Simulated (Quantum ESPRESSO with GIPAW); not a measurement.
**17O and 87Sr NMR of SrHfO3, calculated**

Wanted: NMR shieldings for each site of SrHfO3.

Calculated with Quantum ESPRESSO with GIPAW 8.0dev (patched build); DFT, PBEsol, plane-wave PAW (pslibrary 1.0.0 recipes), scalar-relativistic, GIPAW; a patched development version of the program.

### 1. The starting structure

The structure is tetragonal, space group I4/mcm (No. 140). The conventional cell has a = 5.728 Å, b = 5.728 Å, c = 8.266 Å, α = 90.00°, β = 90.00°, γ = 90.00°. Nearest to Hf lie 6 O at 2.06 to 2.07 Å. Nearest to Sr lie 12 O at 2.63 to 3.19 Å. Nearest to O lie 2 Hf at 2.07 Å and 4 Sr at 2.86 Å. Nearest to O lie 2 Hf at 2.06 Å and 4 Sr at 2.63 to 3.19 Å. Farther neighbours and most contacts between anions are not listed.

The cell is a computed entry of the Materials Project; it need not be the form that is stable at ambient conditions.

This structure had its atoms relaxed beforehand (DFT, PBEsol, plane-wave PAW (pslibrary 1.0.0 recipes), Quantum ESPRESSO with GIPAW), starting from the database entry, since shieldings follow bond lengths closely.

### 2. The SCF step

The shielding is a linear response of the occupied states, which this run provides. It is converged far beyond what an energy needs, since the response uses the wavefunctions themselves. No empty states are asked for: the response is solved without them. The mesh has a spacing of 0.32 Å⁻¹ at most. The PAW files were made with ld1.x from the pslibrary 1.0.0 recipes, with GIPAW reconstruction switched on.

File run_scf.py:

```python
from ase import Atoms
from ase.calculators.espresso import Espresso, EspressoProfile

atoms = Atoms(
    ['Hf', 'Hf', 'Sr', 'Sr', 'O', 'O', 'O', 'O', 'O', 'O'],
    cell=[
        [-2.86398873, 2.86398873, 4.13293602],
        [2.86398873, -2.86398873, 4.13293602],
        [2.86398873, 2.86398873, -4.13293602],
    ],
    scaled_positions=[
        [-0.00000000, -0.00000000, 0.00000000],
        [0.50000000, 0.50000000, 0.00000000],
        [0.75000000, 0.25000000, 0.50000000],
        [0.25000000, 0.75000000, 0.50000000],
        [0.25000000, 0.25000000, 0.00000000],
        [0.75000000, 0.75000000, -0.00000000],
        [0.29954443, 0.79954443, 0.09908887],
        [0.79954443, 0.70045557, 0.50000000],
        [0.20045557, 0.29954443, 0.50000000],
        [0.70045557, 0.20045557, 0.90091113],
    ],
    pbc=True,
)
atoms.calc = Espresso(
    profile=EspressoProfile(command='mpirun -np 4 pw.x -nk 4', pseudo_dir='./'),
    pseudopotentials={
        'Hf': 'Hf.pbesol-spn-kjpaw_psl.1.0.0-gipaw.UPF',
        'Sr': 'Sr.pbesol-spn-kjpaw_psl.1.0.0-gipaw.UPF',
        'O': 'O.pbesol-n-kjpaw_psl.1.0.0-gipaw.UPF',
    },
    input_data={
        'control': {'calculation': 'scf', 'prefix': 'x', 'outdir': './tmp/'},
        'system': {'ecutwfc': 55, 'ecutrho': 330, 'nbnd': 40},
        'electrons': {'conv_thr': 1.0e-10, 'mixing_beta': 0.7, 'electron_maxstep': 100},
    },
    kpts=(5, 5, 5),
    koffset=(0, 0, 0),
)
print('energy', atoms.get_potential_energy(), 'eV')
```

ASE writes espresso.pwi from it and starts pw.x, whose log goes to espresso.pwo.

File espresso.pwi:

```
&CONTROL
   calculation      = 'scf'
   outdir           = './tmp/'
   prefix           = 'x'
   pseudo_dir       = './'
/
&SYSTEM
   nbnd             = 40
   ecutwfc          = 55
   ecutrho          = 330
   ntyp             = 3
   nat              = 10
   ibrav            = 0
/
&ELECTRONS
   electron_maxstep = 100
   conv_thr         = 1e-10
   mixing_beta      = 0.7
/
&IONS
/
&CELL
/
&FCP
/
&RISM
/
ATOMIC_SPECIES
Hf 178.49 Hf.pbesol-spn-kjpaw_psl.1.0.0-gipaw.UPF
Sr 87.62 Sr.pbesol-spn-kjpaw_psl.1.0.0-gipaw.UPF
O 15.999 O.pbesol-n-kjpaw_psl.1.0.0-gipaw.UPF

K_POINTS automatic
5 5 5  0 0 0

CELL_PARAMETERS angstrom
-2.86398873000000 2.86398873000000 4.13293602000000
2.86398873000000 -2.86398873000000 4.13293602000000
2.86398873000000 2.86398873000000 -4.13293602000000

ATOMIC_POSITIONS angstrom
Hf 0.0000000000 0.0000000000 0.0000000000  
Hf 0.0000000000 0.0000000000 4.1329360200  
Sr -0.0000000000 2.8639887300 2.0664680100  
Sr 2.8639887300 0.0000000000 2.0664680100  
O 0.0000000000 0.0000000000 2.0664680100  
O -0.0000000000 0.0000000000 6.1994040300  
O 1.7157837719 -1.1482049581 4.1329359787  
O 1.1482049867 1.7157837433 4.1329360200  
O 1.7157837433 1.1482049867 0.0000000000  
O 1.1482049581 4.0121936881 0.0000000413
```

Command:

```sh
$ python run_scf.py
```

The log of the run:

```text
Warning: card &CELL ignored
Warning: card &FCP ignored
Warning: card &RISM ignored

     using ibrav=0 with symmetry is DISCOURAGED, use correct ibrav instead

     bravais-lattice index     =            0
     lattice parameter (alat)  =      10.9353  a.u.
     unit-cell volume          =     915.0775 (a.u.)^3
     number of atoms/cell      =           10
     number of atomic types    =            3
     number of electrons       =        80.00
     number of Kohn-Sham states=           40
     kinetic-energy cutoff     =      55.0000  Ry
     charge density cutoff     =     330.0000  Ry
     scf convergence threshold =      1.0E-10
     mixing beta               =       0.7000
     number of iterations used =            8  plain     mixing
     Exchange-correlation= SLA-PW-PSX-PSC
                           (   1   4  10   8   0   0   0)
[...]
Hf               12.00   178.49000     Hf( 1.00)
     Sr               10.00    87.62000     Sr( 1.00)
     O                 6.00    15.99900     O ( 1.00)

     16 Sym. Ops., with inversion, found ( 8 have fractional translation)
[...]
number of k points=    18
[...]
Dense  grid:    92649 G-vectors     FFT dimensions: (  64,  64,  64)

     Smooth grid:    50365 G-vectors     FFT dimensions: (  54,  54,  54)

     Check: negative core charge=   -0.000001

     Initial potential from superposition of free atoms

     starting charge      79.9823, renormalised to      80.0000
     Starting wfcs are   60 randomized atomic wfcs

     Self-consistent Calculation

     iteration #  1     ecut=    55.00 Ry     beta= 0.70
     Davidson diagonalization with overlap
     ethr =  1.00E-02,  avg # of iterations =  1.0

     total energy              =   -2133.51156075 Ry
     estimated scf accuracy    <       3.43145220 Ry

     iteration #  2     ecut=    55.00 Ry     beta= 0.70
     Davidson diagonalization with overlap
     ethr =  4.29E-03,  avg # of iterations =  6.3

     total energy              =   -2134.95629561 Ry
     estimated scf accuracy    <       5.37400455 Ry

     iteration #  3     ecut=    55.00 Ry     beta= 0.70
     Davidson diagonalization with overlap
     ethr =  4.29E-03,  avg # of iterations =  2.0

     total energy              =   -2134.62720868 Ry
     estimated scf accuracy    <       1.16375367 Ry

[...]
total energy              =   -2135.69103064 Ry
[...]
iteration # 57     ecut=    55.00 Ry     beta= 0.70
     Davidson diagonalization with overlap
     ethr =  1.63E-13,  avg # of iterations =  6.7

     total energy              =   -2135.69103064 Ry
     estimated scf accuracy    <          2.4E-10 Ry

     iteration # 58     ecut=    55.00 Ry     beta= 0.70
     Davidson diagonalization with overlap
     ethr =  1.63E-13,  avg # of iterations =  6.6

     End of self-consistent calculation
     [one-electron energies left out]

!    total energy              =   -2135.69103064 Ry
     total all-electron energy =    -73908.247035 Ry
     estimated scf accuracy    <          1.8E-12 Ry

     The total energy is the sum of the following terms:
     one-electron contribution =    -102.39135851 Ry
     hartree contribution      =     101.39836009 Ry
     xc contribution           =    -163.73485124 Ry
     ewald contribution        =    -409.32866456 Ry
     one-center paw contrib.   =   -1561.63451643 Ry

     convergence has been achieved in  58 iterations
[...]
JOB DONE.
```

Run time: 3.7 min. Hardware: 4 MPI ranks of Arm Neoverse V2, shared host; peak memory 0.89 GiB.

It converged in 58 cycles to an estimated accuracy of 2e-12 Ry, on 18 irreducible k-points.

### 3. Magnetic response

A uniform field breaks periodicity, so gipaw.x applies it as a wave of small q and takes the limit. It solves for the first-order states, builds the induced current and gets the field at each nucleus by Biot–Savart; the PAW spheres add what the smooth waves miss near the nuclei. pawproj makes the reconstruction use the PAW data sets' own projectors.

File nmr.in:

```
&inputgipaw
  job = 'nmr'
  prefix = 'x'
  tmp_dir = './tmp/'
  restart_mode = 'from_scratch'
  verbosity = 'low'
  q_gipaw = 0.01
  spline_ps = .true.
  conv_threshold = 1.0d-11
  use_nmr_macroscopic_shape = .false.
  pawproj(1) = .true.
  pawproj(2) = .true.
  pawproj(3) = .true.
/
```

Command:

```sh
$ mpirun -np 4 gipaw.x -in nmr.in > nmr.out
```

The log of the run:

```text
[banner, memory and clock lines left out]
[a note of our patched build left out]

     Parallelizing q-star over 1 images

     IMPORTANT: XC functional enforced from input :
     Exchange-correlation= PBESOL
                           (   1   4  10   8   0   0   0)
     Any further DFT definition will be discarded
     Please, verify this is what you really want

     Check: negative core charge=   -0.000001
[...]
projs nearly linearly dependent: l=0  n1,n2= 1, 2  s=  0.99147125
[...]
projs nearly linearly dependent: l=0  n1,n2= 1, 2  s=  0.99265140
[...]
alpha_pv=    119.0018 eV

     spline_ps is .false., expect some extrapolation errors

     q-space interpolation up to    66.00 Rydberg

     GIPAW job: nmr
     NMR macroscopic correction: no
[...]
Computing the magnetic susceptibility     isolve=0    ethr=  0.1000E-10
     Starting from scratch
     k-point #    1 of    18      pool #  1    cpu time:       1.4
[...]
End of magnetic susceptibility calculation

     f-sum rule (1st term):
           -84.3322         -0.0000          0.0000
             0.0000        -84.3322         -0.0000
             0.0000         -0.0000        -84.3289

     f-sum rule (2nd term):
            -1.3995         -0.0000          0.0000
             0.0000         -1.3995          0.0000
             0.0000          0.0000         -1.4027

     f-sum rule (should be   -85.7297):
           -85.7318         -0.0000          0.0000
             0.0000        -85.7318         -0.0000
             0.0000         -0.0000        -85.7316

[... susceptibilities left out ...]
     Contributions to the NMR chemical shifts: -------------------------------

     Macroscopic shape contribution in ppm:                    0.00
             0.0000          0.0000          0.0000
             0.0000          0.0000          0.0000
             0.0000          0.0000          0.0000

     Core contribution in ppm:

     Atom  1  Hf  pos: (  0.000000  0.000000  0.000000)  core sigma:        8991.76
     Atom  2  Hf  pos: (  0.000000  0.000000  0.714212)  core sigma:        8991.76
     Atom  3  Sr  pos: ( -0.000000  0.494925  0.357106)  core sigma:        3439.71
     Atom  4  Sr  pos: (  0.494925  0.000000  0.357106)  core sigma:        3439.71
     Atom  5  O   pos: (  0.000000  0.000000  0.357106)  core sigma:         270.50
     Atom  6  O   pos: ( -0.000000  0.000000  1.071317)  core sigma:         270.50
     Atom  7  O   pos: (  0.296504 -0.198421  0.714212)  core sigma:         270.50
     Atom  8  O   pos: (  0.198421  0.296504  0.714212)  core sigma:         270.50
     Atom  9  O   pos: (  0.296504  0.198421  0.000000)  core sigma:         270.50
     Atom 10  O   pos: (  0.198421  0.693346  0.000000)  core sigma:         270.50

     Bare contribution in ppm:

     Atom  1  Hf  pos: (  0.000000  0.000000  0.000000)  bare sigma:          19.55
[...]
Atom  2  Hf  pos: (  0.000000  0.000000  0.714212)  bare sigma:          19.55
[...]
Atom  3  Sr  pos: ( -0.000000  0.494925  0.357106)  bare sigma:         102.94
[...]
Atom  4  Sr  pos: (  0.494925  0.000000  0.357106)  bare sigma:         102.94
[...]
Atom  5  O   pos: (  0.000000  0.000000  0.357106)  bare sigma:         -27.04
[...]
Atom  6  O   pos: ( -0.000000  0.000000  1.071317)  bare sigma:         -27.04
[...]
Atom  7  O   pos: (  0.296504 -0.198421  0.714212)  bare sigma:         -30.53
[...]
Atom  8  O   pos: (  0.198421  0.296504  0.714212)  bare sigma:         -30.53
[...]
Atom  9  O   pos: (  0.296504  0.198421  0.000000)  bare sigma:         -30.53
[...]
Atom 10  O   pos: (  0.198421  0.693346  0.000000)  bare sigma:         -30.53
[...]
Diamagnetic contribution in ppm:

     Atom  1  Hf  pos: (  0.000000  0.000000  0.000000)  dia sigma:         -47.08
[...]
Atom  2  Hf  pos: (  0.000000  0.000000  0.714212)  dia sigma:         -47.08
[...]
Atom  3  Sr  pos: ( -0.000000  0.494925  0.357106)  dia sigma:         -26.16
[...]
Atom  4  Sr  pos: (  0.494925  0.000000  0.357106)  dia sigma:         -26.16
[...]
Atom  5  O   pos: (  0.000000  0.000000  0.357106)  dia sigma:          17.51
[...]
Atom  6  O   pos: ( -0.000000  0.000000  1.071317)  dia sigma:          17.51
[...]
Atom  7  O   pos: (  0.296504 -0.198421  0.714212)  dia sigma:          17.55
[...]
Atom  8  O   pos: (  0.198421  0.296504  0.714212)  dia sigma:          17.55
[...]
Atom  9  O   pos: (  0.296504  0.198421  0.000000)  dia sigma:          17.55
[...]
Atom 10  O   pos: (  0.198421  0.693346  0.000000)  dia sigma:          17.55
[...]
Paramagnetic contribution in ppm:

     Atom  1  Hf  pos: (  0.000000  0.000000  0.000000)  para sigma:       -7174.16
[...]
Atom  2  Hf  pos: (  0.000000  0.000000  0.714212)  para sigma:       -7174.16
[...]
Atom  3  Sr  pos: ( -0.000000  0.494925  0.357106)  para sigma:       -1434.65
[...]
Atom  4  Sr  pos: (  0.494925  0.000000  0.357106)  para sigma:       -1434.65
[...]
Atom  5  O   pos: (  0.000000  0.000000  0.357106)  para sigma:        -126.56
[...]
Atom  6  O   pos: ( -0.000000  0.000000  1.071317)  para sigma:        -126.56
[...]
Atom  7  O   pos: (  0.296504 -0.198421  0.714212)  para sigma:        -135.86
[...]
Atom  8  O   pos: (  0.198421  0.296504  0.714212)  para sigma:        -135.86
[...]
Atom  9  O   pos: (  0.296504  0.198421  0.000000)  para sigma:        -135.86
[...]
Atom 10  O   pos: (  0.198421  0.693346  0.000000)  para sigma:        -135.86
[...]
Paramagnetic US occ-occ contribution in ppm:

     Atom  1  Hf  pos: (  0.000000  0.000000  0.000000)  para_oo sigma:         -33.68
[...]
Atom  2  Hf  pos: (  0.000000  0.000000  0.714212)  para_oo sigma:         -33.68
[...]
Atom  3  Sr  pos: ( -0.000000  0.494925  0.357106)  para_oo sigma:          -2.48
[...]
Atom  4  Sr  pos: (  0.494925  0.000000  0.357106)  para_oo sigma:          -2.48
[...]
Atom  5  O   pos: (  0.000000  0.000000  0.357106)  para_oo sigma:           0.05
[...]
Atom  6  O   pos: ( -0.000000  0.000000  1.071317)  para_oo sigma:           0.05
[...]
Atom  7  O   pos: (  0.296504 -0.198421  0.714212)  para_oo sigma:           0.07
[...]
Atom  8  O   pos: (  0.198421  0.296504  0.714212)  para_oo sigma:           0.07
[...]
Atom  9  O   pos: (  0.296504  0.198421  0.000000)  para_oo sigma:           0.07
[...]
Atom 10  O   pos: (  0.198421  0.693346  0.000000)  para_oo sigma:           0.07
[...]
Paramagnetic US L_R Q_R contribution in ppm:

     Atom  1  Hf  pos: (  0.000000  0.000000  0.000000)  para_lq sigma:        2813.10
[...]
Atom  2  Hf  pos: (  0.000000  0.000000  0.714212)  para_lq sigma:        2813.10
[...]
Atom  3  Sr  pos: ( -0.000000  0.494925  0.357106)  para_lq sigma:         803.03
[...]
Atom  4  Sr  pos: (  0.494925  0.000000  0.357106)  para_lq sigma:         803.03
[...]
Atom  5  O   pos: (  0.000000  0.000000  0.357106)  para_lq sigma:        -209.74
[...]
Atom  6  O   pos: ( -0.000000  0.000000  1.071317)  para_lq sigma:        -209.74
[...]
Atom  7  O   pos: (  0.296504 -0.198421  0.714212)  para_lq sigma:        -209.00
[...]
Atom  8  O   pos: (  0.198421  0.296504  0.714212)  para_lq sigma:        -209.00
[...]
Atom  9  O   pos: (  0.296504  0.198421  0.000000)  para_lq sigma:        -209.00
[...]
Atom 10  O   pos: (  0.198421  0.693346  0.000000)  para_lq sigma:        -209.00
[...]
Total NMR chemical shifts in ppm: ---------------------------------------
     (adopting the Simpson convention for anisotropy and asymmetry)-----------

     Atom  1  Hf  pos: (  0.000000  0.000000  0.000000)  Total sigma:        4569.49
          4578.5436        -12.5586         -0.0000
            12.5586       4578.5436         -0.0000
             0.0000          0.0000       4551.3937

     Hf      1    anisotropy:    -27.15    eta:    0.0000
[...]
Atom  2  Hf  pos: (  0.000000  0.000000  0.714212)  Total sigma:        4569.49
[... its tensor is left out ...]
     Atom  3  Sr  pos: ( -0.000000  0.494925  0.357106)  Total sigma:        2882.41
          2872.8508          0.0000          0.0000
             0.0000       2872.8508          0.0000
             0.0000          0.0000       2901.5207

     Sr      3    anisotropy:     28.67    eta:    0.0000
[...]
Atom  4  Sr  pos: (  0.494925  0.000000  0.357106)  Total sigma:        2882.41
[... its tensor is left out ...]
     Atom  5  O   pos: (  0.000000  0.000000  0.357106)  Total sigma:         -75.27
          -151.4120         -0.0000         -0.0000
            -0.0000       -151.4120         -0.0000
            -0.0000         -0.0000         77.0015

     O       5    anisotropy:    228.41    eta:    0.0000
[...]
Atom  6  O   pos: ( -0.000000  0.000000  1.071317)  Total sigma:         -75.27
[... its tensor is left out ...]
     Atom  7  O   pos: (  0.296504 -0.198421  0.714212)  Total sigma:         -87.27
           -52.9690       -125.7492          0.0000
          -125.7492        -52.9690          0.0000
            -0.0000         -0.0000       -155.8629

     O       7    anisotropy:    240.07    eta:    0.1428
[...]
Atom  8  O   pos: (  0.198421  0.296504  0.714212)  Total sigma:         -87.27
[... its tensor is left out ...]
     Atom  9  O   pos: (  0.296504  0.198421  0.000000)  Total sigma:         -87.27
[... its tensor is left out ...]
     Atom 10  O   pos: (  0.198421  0.693346  0.000000)  Total sigma:         -87.27
[... its tensor is left out ...]
```

Run time: 20 min. Hardware: 4 MPI ranks; peak memory 0.5 GiB.

The f-sum rule is met to 0.0021 of 85.7 (0.002 %). Converged shieldings require that this miss be small, but a small miss does not prove them.

From the symmetric part of each tensor, with principal values σ11 ≤ σ22 ≤ σ33: σ_iso is their mean, the span is σ33 − σ11 and the skew 3(σ_iso − σ22)/span. (gipaw.x prints an anisotropy in another convention.)

```csv
site,atom no.,atoms in cell,σ_iso (ppm),span (ppm),skew
Hf,1,2,4569,27,-1.00
Sr,3,2,2882,29,1.00
O(1),5,2,-75.3,228.4,1.00
O(2),7,4,-87.3,251.5,0.82
```

The macroscopic shape term is switched off. For a spherical sample the valence susceptibility of this run would add about 7 ppm to every site, a rough estimate, since the susceptibility converges slowly and lacks part of the PAW terms. Differences within the crystal don't depend on it, but shieldings of different compounds can't be compared to better than a few ppm without it.

An axis of order three or more runs through Hf, Sr and O(1), so two principal values coincide and the skew is ±1. In this run the largest span is that of O(2) (site symmetry m2m), with principal values -178.7, -155.9 and 72.8 ppm.

How the isotropic values are made up (ppm). The core part is that of the free atom's core; bare is the current of the smooth valence states; the last two are what the PAW spheres add to the diamagnetic and the paramagnetic current:

```csv
site,core,bare,"reconstruction, dia","reconstruction, para"
Hf,8991.8,19.6,-47.1,-4394.7
Sr,3439.7,102.9,-26.2,-634.1
O(1),270.5,-27.0,17.5,-336.3
O(2),270.5,-30.5,17.6,-344.8
```

17O, 87Sr and 177Hf also have a quadrupolar coupling here. It is not given: on PAW files the efg job of this gipaw.x leaves out the augmentation charge of neighbouring atoms and can miss by tens of per cent.

### 4. From shieldings to shifts

Covalently bonded atoms count as neighbours within 1.18 times the sum of their radii. Otherwise a cation's neighbours lie within 1.2 times its shortest bond (1.3 for large cations, each anion's radius taken off where they differ), and an anion's are the cations that count it.

```csv
site,atom no.,atoms in cell,surroundings,bonds (Å),σ_iso (ppm)
Hf,1,2,HfO6,2.065,4569
Sr,3,2,SrO12,2.63 to 3.19,2882
O(1),5,2,bound to Hf2Sr4,2.07 to 2.86,-75.3
O(2),7,4,bound to Hf2Sr4,2.06 to 3.19,-87.3
```

The 2 O sites spread over 12.0 ppm in shielding, from O(2) (least shielded) to O(1).

### 5. Cost against result

Each row names what was changed: the structure as given shows what the relaxation did.

Changes of σ_iso (ppm) against the run above (PBEsol, cutoffs 55 and 330 Ry, mesh 5×5×5, 1.6 h). Times are CPU times of pw.x and gipaw.x together, on 4 MPI ranks of Arm Neoverse V2, shared host; on a shared host they are rough.

```csv
run,CPU time,f-sum miss,Hf,Sr,O(1),O(2)
structure as given,1.5 h,0.0021,+3.9,-4.9,-0.4,-0.8
```

### 6. Outcome

```
17O shielding without shape term   : -87.3, -75.3 ppm
87Sr shielding without shape term  : 2882 ppm
177Hf shielding without shape term : 4569 ppm
```

**Reading.** 17O has 2 sites, in the ratio 2:1: O(2) (bound to Hf2Sr4) at a shielding of -87.3 and O(1) (bound to Hf2Sr4) at a shielding of -75.3 ppm, shape term left out. A shift needs a reference, δ = σ_ref − σ, fixed on measured compounds; for 17O of this kind at this level too few were at hand, or they scattered too widely about a line, so none is given. A finer mesh and a higher cutoff were not carried through on these files. Spin-orbit coupling is missing, which matters for Hf and for the light atoms bound to such centres. The scalar-relativistic files are used with non-relativistic response operators, which weighs most on the heavy atoms' own shieldings. This build of gipaw.x prints that it is not audited and that its numbers are no references by themselves. It also reports spline_ps as false although the input sets it; why was not traced.

[Banner, clock, file and message-heading lines were taken out of the pw.x and gipaw.x logs.]

[Logs are printed without paths, hosts, clocks, repeated set-up lines and the standing remarks that a program may print on its own settings, such as how far it seeks lower states.]

[Hosts, paths, dates, database ids (printed as entryN), source tags and the programs' standing remarks are cut or masked in the printed files.]

[Where no reference line passes its bar on scatter, no shift is given, so a measured shift of this compound may stand uncompared.]
